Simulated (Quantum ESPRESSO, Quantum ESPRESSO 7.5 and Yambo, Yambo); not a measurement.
# Quasiparticle gap of TlBr (Pm-3m) in Yambo

Wanted: ground state, empty states, screening and self-energy for TlBr (Pm-3m).

Main program and level: Quantum ESPRESSO 7.5 and Yambo 5.3.0; PBE and many-body steps on it, plane waves.

Report form: the programs' logs are mostly left out.

**1. Starting point**

The structure is cubic, space group Pm-3m (No. 221). Conventional cell: a = 3.980 Å, b = 3.980 Å, c = 3.980 Å, α = 90.00°, β = 90.00°, γ = 90.00°. Nearest to Tl lie 8 Br at 3.45 Å. Br has 8 Tl at 3.45 Å nearest. Farther neighbours and most contacts between anions are not listed.

Coordinates:

```cif
data_structure
_symmetry_space_group_name_H-M 'P 1'
_symmetry_Int_Tables_number 1
_cell_length_a 3.9800
_cell_length_b 3.9800
_cell_length_c 3.9800
_cell_angle_alpha 90.000
_cell_angle_beta 90.000
_cell_angle_gamma 90.000
_cell_volume 63.04
loop_
_atom_site_label
_atom_site_type_symbol
_atom_site_fract_x
_atom_site_fract_y
_atom_site_fract_z
_atom_site_occupancy
Tl1 Tl 0.00000 0.00000 0.00000 1
Br2 Br 0.50000 0.50000 0.50000 1
```

The cell and positions come from the Crystallography Open Database and are kept as given unless a step says otherwise. Spin-orbit coupling is left out unless a step names it.

**2. Ground state**

This step: Quantum ESPRESSO 7.5; DFT, PBE, plane waves, norm-conserving pseudopotentials.

The ground-state density comes first.

File pw.in:

```
&control
  calculation = 'scf'
  prefix = 'x'
  outdir = 'o'
  pseudo_dir = 'pseudo'
/
&system
  ibrav = 0
  nat = 2
  ntyp = 2
  ecutwfc = 76.0
  nbnd = 24
  force_symmorphic = .true.
/
&electrons
  conv_thr = 1e-10
  electron_maxstep = 80
  mixing_beta = 0.5
/
ATOMIC_SPECIES
  Tl 204.38 Tl.upf
  Br 79.904 Br.upf
CELL_PARAMETERS angstrom
  3.9800000000 0.0000000000 0.0000000000
  0.0000000000 3.9800000000 0.0000000000
  0.0000000000 0.0000000000 3.9800000000
ATOMIC_POSITIONS crystal
  Tl 0.0000000000 0.0000000000 0.0000000000
  Br 0.5000000000 0.5000000000 0.5000000000
K_POINTS automatic
  6 6 6 0 0 0
```

Run with:

```console
> OMP_NUM_THREADS=1 mpirun -n 4 pw.x -nk 4 -in pw.in > pw.out
```

The job ended after 10 s (4 MPI ranks of Arm Neoverse V1, shared host; peak memory 0.3 GiB).

This step gave:

* total energy: -8884.3762 eV
* gap: 1.864 eV
* k of the valence top: 0, 0, -0.5
* k of the conduction bottom: 0, 0, -0.5
* least direct gap: 1.864 eV

The gap is direct, at (0.000, 0.000, -0.500).

**3. Bands along the symmetry lines**

The cheap functional maps the bands first; the places of the edges decide which points the dearer methods must see.

File pw.in:

```
&control
  calculation = 'bands'
  prefix = 'x'
  outdir = 'o'
  pseudo_dir = 'pseudo'
/
&system
  ibrav = 0
  nat = 2
  ntyp = 2
  ecutwfc = 76.0
  nbnd = 25
  force_symmorphic = .true.
/
&electrons
  conv_thr = 1e-9
  electron_maxstep = 80
  diago_full_acc = .true.
  diago_thr_init = 5e-6
/
ATOMIC_SPECIES
  Tl 204.38 Tl.upf
  Br 79.904 Br.upf
CELL_PARAMETERS angstrom
  3.9800000000 0.0000000000 0.0000000000
  0.0000000000 3.9800000000 0.0000000000
  0.0000000000 0.0000000000 3.9800000000
ATOMIC_POSITIONS crystal
  Tl 0.0000000000 0.0000000000 0.0000000000
  Br 0.5000000000 0.5000000000 0.5000000000
K_POINTS crystal
  50
  0.00000000 0.00000000 0.00000000 1
  0.00000000 0.06250000 0.00000000 1
  0.00000000 0.12500000 0.00000000 1
  0.00000000 0.18750000 0.00000000 1
  0.00000000 0.25000000 0.00000000 1
  0.00000000 0.31250000 0.00000000 1
  0.00000000 0.37500000 0.00000000 1
  0.00000000 0.43750000 0.00000000 1
  0.00000000 0.50000000 0.00000000 1
  0.06250000 0.50000000 0.00000000 1
  0.12500000 0.50000000 0.00000000 1
  0.18750000 0.50000000 0.00000000 1
  0.25000000 0.50000000 0.00000000 1
  0.31250000 0.50000000 0.00000000 1
  0.37500000 0.50000000 0.00000000 1
  0.43750000 0.50000000 0.00000000 1
  0.50000000 0.50000000 0.00000000 1
  0.43750000 0.43750000 0.00000000 1
  0.37500000 0.37500000 0.00000000 1
  0.31250000 0.31250000 0.00000000 1
  0.25000000 0.25000000 0.00000000 1
  0.18750000 0.18750000 0.00000000 1
  0.12500000 0.12500000 0.00000000 1
  0.06250000 0.06250000 0.00000000 1
  0.00000000 0.00000000 0.00000000 1
  0.06250000 0.06250000 0.06250000 1
  0.12500000 0.12500000 0.12500000 1
  0.18750000 0.18750000 0.18750000 1
  0.25000000 0.25000000 0.25000000 1
  0.31250000 0.31250000 0.31250000 1
  0.37500000 0.37500000 0.37500000 1
  0.43750000 0.43750000 0.43750000 1
  0.50000000 0.50000000 0.50000000 1
  0.43750000 0.50000000 0.43750000 1
  0.37500000 0.50000000 0.37500000 1
  0.31250000 0.50000000 0.31250000 1
  0.25000000 0.50000000 0.25000000 1
  0.18750000 0.50000000 0.18750000 1
  0.12500000 0.50000000 0.12500000 1
  0.06250000 0.50000000 0.06250000 1
  0.00000000 0.50000000 0.00000000 1
  0.50000000 0.50000000 0.50000000 1
  0.50000000 0.50000000 0.43750000 1
  0.50000000 0.50000000 0.37500000 1
  0.50000000 0.50000000 0.31250000 1
  0.50000000 0.50000000 0.25000000 1
  0.50000000 0.50000000 0.18750000 1
  0.50000000 0.50000000 0.12500000 1
  0.50000000 0.50000000 0.06250000 1
  0.50000000 0.50000000 0.00000000 1
```

Elapsed: 6.5 s, on 4 MPI ranks; peak memory 0.25 GiB.

Numbers from this step:

```
gap                        : 1.864 eV
k of the valence top       : 0, 0.5, 0
k of the conduction bottom : 0, 0.5, 0
least direct gap           : 1.864 eV
```

The gap is 1.864 eV, as in the run before at this level.

Electronic bands along the path, in eV, zero at the top of the highest filled band:

```tsv
point	band 16	band 17	band 18	band 19	band 20	band 21	band 22	band 23
Γ	-4.65	-1.30	-1.30	-1.30	7.02	7.02	7.23	7.23
halfway	-5.10	-1.06	-1.06	-0.92	4.08	6.49	6.49	7.40
X	-5.53	-0.80	-0.80	0.00	1.86	5.77	5.77	8.02
halfway	-5.00	-2.09	-1.12	-0.76	3.40	5.12	6.40	8.68
M	-3.75	-2.92	-2.92	-0.72	4.87	4.87	7.39	7.70
halfway	-4.98	-2.18	-0.92	-0.37	3.63	5.45	6.50	8.65
Γ	-4.65	-1.30	-1.30	-1.30	7.02	7.02	7.23	7.23
halfway	-4.73	-1.84	-1.84	-0.57	4.46	4.46	4.92	9.99
R	-2.75	-1.92	-1.92	-1.92	2.15	2.15	2.15	12.81
halfway	-4.47	-2.06	-1.43	-1.39	3.49	3.65	5.83	9.77
X	-5.53	-0.80	-0.80	0.00	1.86	5.77	5.77	8.02
jump to R	-2.75	-1.92	-1.92	-1.92	2.15	2.15	2.15	12.81
halfway	-3.34	-2.49	-2.49	-1.38	3.42	3.42	4.13	9.71
M	-3.75	-2.92	-2.92	-0.72	4.87	4.87	7.39	7.70
```

**4. Empty states on the mesh, 4×4×4 mesh, 126 bands**

The sums over transitions need many empty states on a uniform mesh; this step solves for them.

File pw.in:

```
&control
  calculation = 'nscf'
  prefix = 'x'
  outdir = 'o'
  pseudo_dir = 'pseudo'
/
&system
  ibrav = 0
  nat = 2
  ntyp = 2
  ecutwfc = 76.0
  nbnd = 126
  force_symmorphic = .true.
/
&electrons
  conv_thr = 1e-9
  electron_maxstep = 80
  diago_full_acc = .true.
  diago_thr_init = 5e-6
/
ATOMIC_SPECIES
  Tl 204.38 Tl.upf
  Br 79.904 Br.upf
CELL_PARAMETERS angstrom
  3.9800000000 0.0000000000 0.0000000000
  0.0000000000 3.9800000000 0.0000000000
  0.0000000000 0.0000000000 3.9800000000
ATOMIC_POSITIONS crystal
  Tl 0.0000000000 0.0000000000 0.0000000000
  Br 0.5000000000 0.5000000000 0.5000000000
K_POINTS automatic
  4 4 4 0 0 0
```

Run time: 15 s. Hardware: 4 MPI ranks; peak memory 0.41 GiB; 59 s of CPU time.

This step gave:

| Property | Result |
| --- | --- |
| gap | 1.864 eV |
| k of the valence top | 0, 0, -0.5 |
| k of the conduction bottom | 0, 0, -0.5 |
| least direct gap | 1.864 eV |
| k points computed | 10 |
| lowest point of the top converged band, above the valence top | 75.3596 eV |

On this mesh the gap is 1.864 eV.

**5. Conversion and set-up**

This step: Yambo 5.3.0; conversion and set-up on PBE, plane waves, norm-conserving pseudopotentials.

The states are converted to the many-body program's format and the q mesh is built.

Run with:

```console
> (cd o/x.save; p2y > p2y.log; mv SAVE ../..); yambo > setup.log
```

**6. Screening and self-energy, 4×4×4 mesh, 126 bands, screening to 156.5 eV**

G0W0 replaces the xc potential by the self-energy, built once from these orbitals. Only a window of levels is corrected, while the sums run over the empty bands that the input names.

This step: G0W0 on PBE, plane waves, norm-conserving pseudopotentials.

File gw1.in:

```
HF_and_locXC
gw0
dyson
ppa
em1d
rim_cut
RandQpts= 1000000
RandGvec= 1 RL
EXXRLvcs= 76 Ry
VXCRLvcs= 304 Ry
Chimod= "HARTREE"
% BndsRnXp
 1 | 126 |
%
NGsBlkXp= 11.5 Ry
% LongDrXp
 1 | 1 | 1 |
%
% GbndRnge
 1 | 126 |
%
DysSolver= "n"
ExtendOut
PPAPntXp= 27.21138 eV
% QPkrange
 3 | 3 | 18 | 21 |
 1 | 1 | 18 | 21 |
%
```

Run with:

```console
> OMP_NUM_THREADS=1 mpirun -n 4 yambo -F gw1.in -J gw1 -C gw1 > gw1.log
```

Numbers from this step:

* G0W0 gap on the points computed: 3.418 eV
* starting gap on the mesh: 1.864 eV
* k of the valence top: 0, 0, -0.5
* k of the conduction bottom: 0, 0, -0.5
* least direct G0W0 gap on the computed points: 3.418 eV
* Z at the valence top: 0.8091
* Z at the conduction bottom: 0.8332

The gap on the mesh goes from 1.86 eV to 3.42 eV, a correction of +1.55 eV.

Limits: finite bands, cutoff and mesh; no spin-orbit coupling; coarse k mesh. v1 is the top filled band, c1 the lowest empty one. The levels before and after the correction (eV, zero at the valence-band top of each column):

```tsv
	conduction bottom	valence top
Kohn-Sham	1.86	0.00
G0W0	3.42	0.00
```

```tsv
	level	energy (eV)
Kohn-Sham	(0 0 -0.5) v2	-0.801
Kohn-Sham	(0 0 -0.5) v1	0.000
Kohn-Sham	(0 0 -0.5) c1	1.864
Kohn-Sham	(0 0 -0.5) c2	5.773
G0W0	(0 0 -0.5) v2	-1.139
G0W0	(0 0 -0.5) v1	0.000
G0W0	(0 0 -0.5) c1	3.418
G0W0	(0 0 -0.5) c2	7.769
```

**7. Where the time went**

Times are wall times on the hardware named with each run, good to a factor of about two.

```tsv
step	time	memory (GiB)
ground state	10 s	0.3
bands along the symmetry lines	6.5 s	0.25
empty states on the mesh	15 s	0.41
```

**8. What came out**

- PBE gap: 1.86 eV, direct
- G0W0 gap on the mesh: 3.42 eV
- GW settings: 4×4×4 mesh, 126 bands, screening to 156.5 eV, Godby-Needs plasmon pole
- known limits: not at the basis limit; no spin-orbit coupling; coarse k mesh

What this shows: G0W0 moves the gap on the mesh from 1.86 eV to 3.42 eV (+1.55 eV), with Z of 0.81 and 0.83 at the edges. Only 2 of the mesh's irreducible points were corrected, so a valley elsewhere could overtake. The dearest step here is «screening and self-energy». Bands and cutoff are finite, so the gap is not at the basis limit. The miss can reach some tenths of an eV and take either sign; the mesh is an error of its own. In the G0W0 run levels were corrected at 2 k points alone, so a gap called «on the mesh» is the least over those, and an edge elsewhere would be missed. The 4×4×4 mesh is coarse for this cell, which bears on the long-range parts of exchange and screening. Where an edge is built on 6p states of lead, bismuth or thallium, scalar-relativistic gaps usually stand too wide, by a few tenths to over one eV. The many-body steps are scalar-relativistic: spin-orbit coupling is not in them.

[Paths, hosts, dates, memory and timing lines, banners, echoed tables and standing remarks are left out of the program output.]

[Logs are printed without paths, hosts, clocks, repeated set-up lines and the standing remarks that a program may print on its own settings, such as how far it seeks lower states.]

[Runs of the session that timed out or met a known fault of the program may be left out.]

[Hosts, paths, dates, database ids (printed as entryN), source tags and the programs' standing remarks are cut or masked in the printed files.]
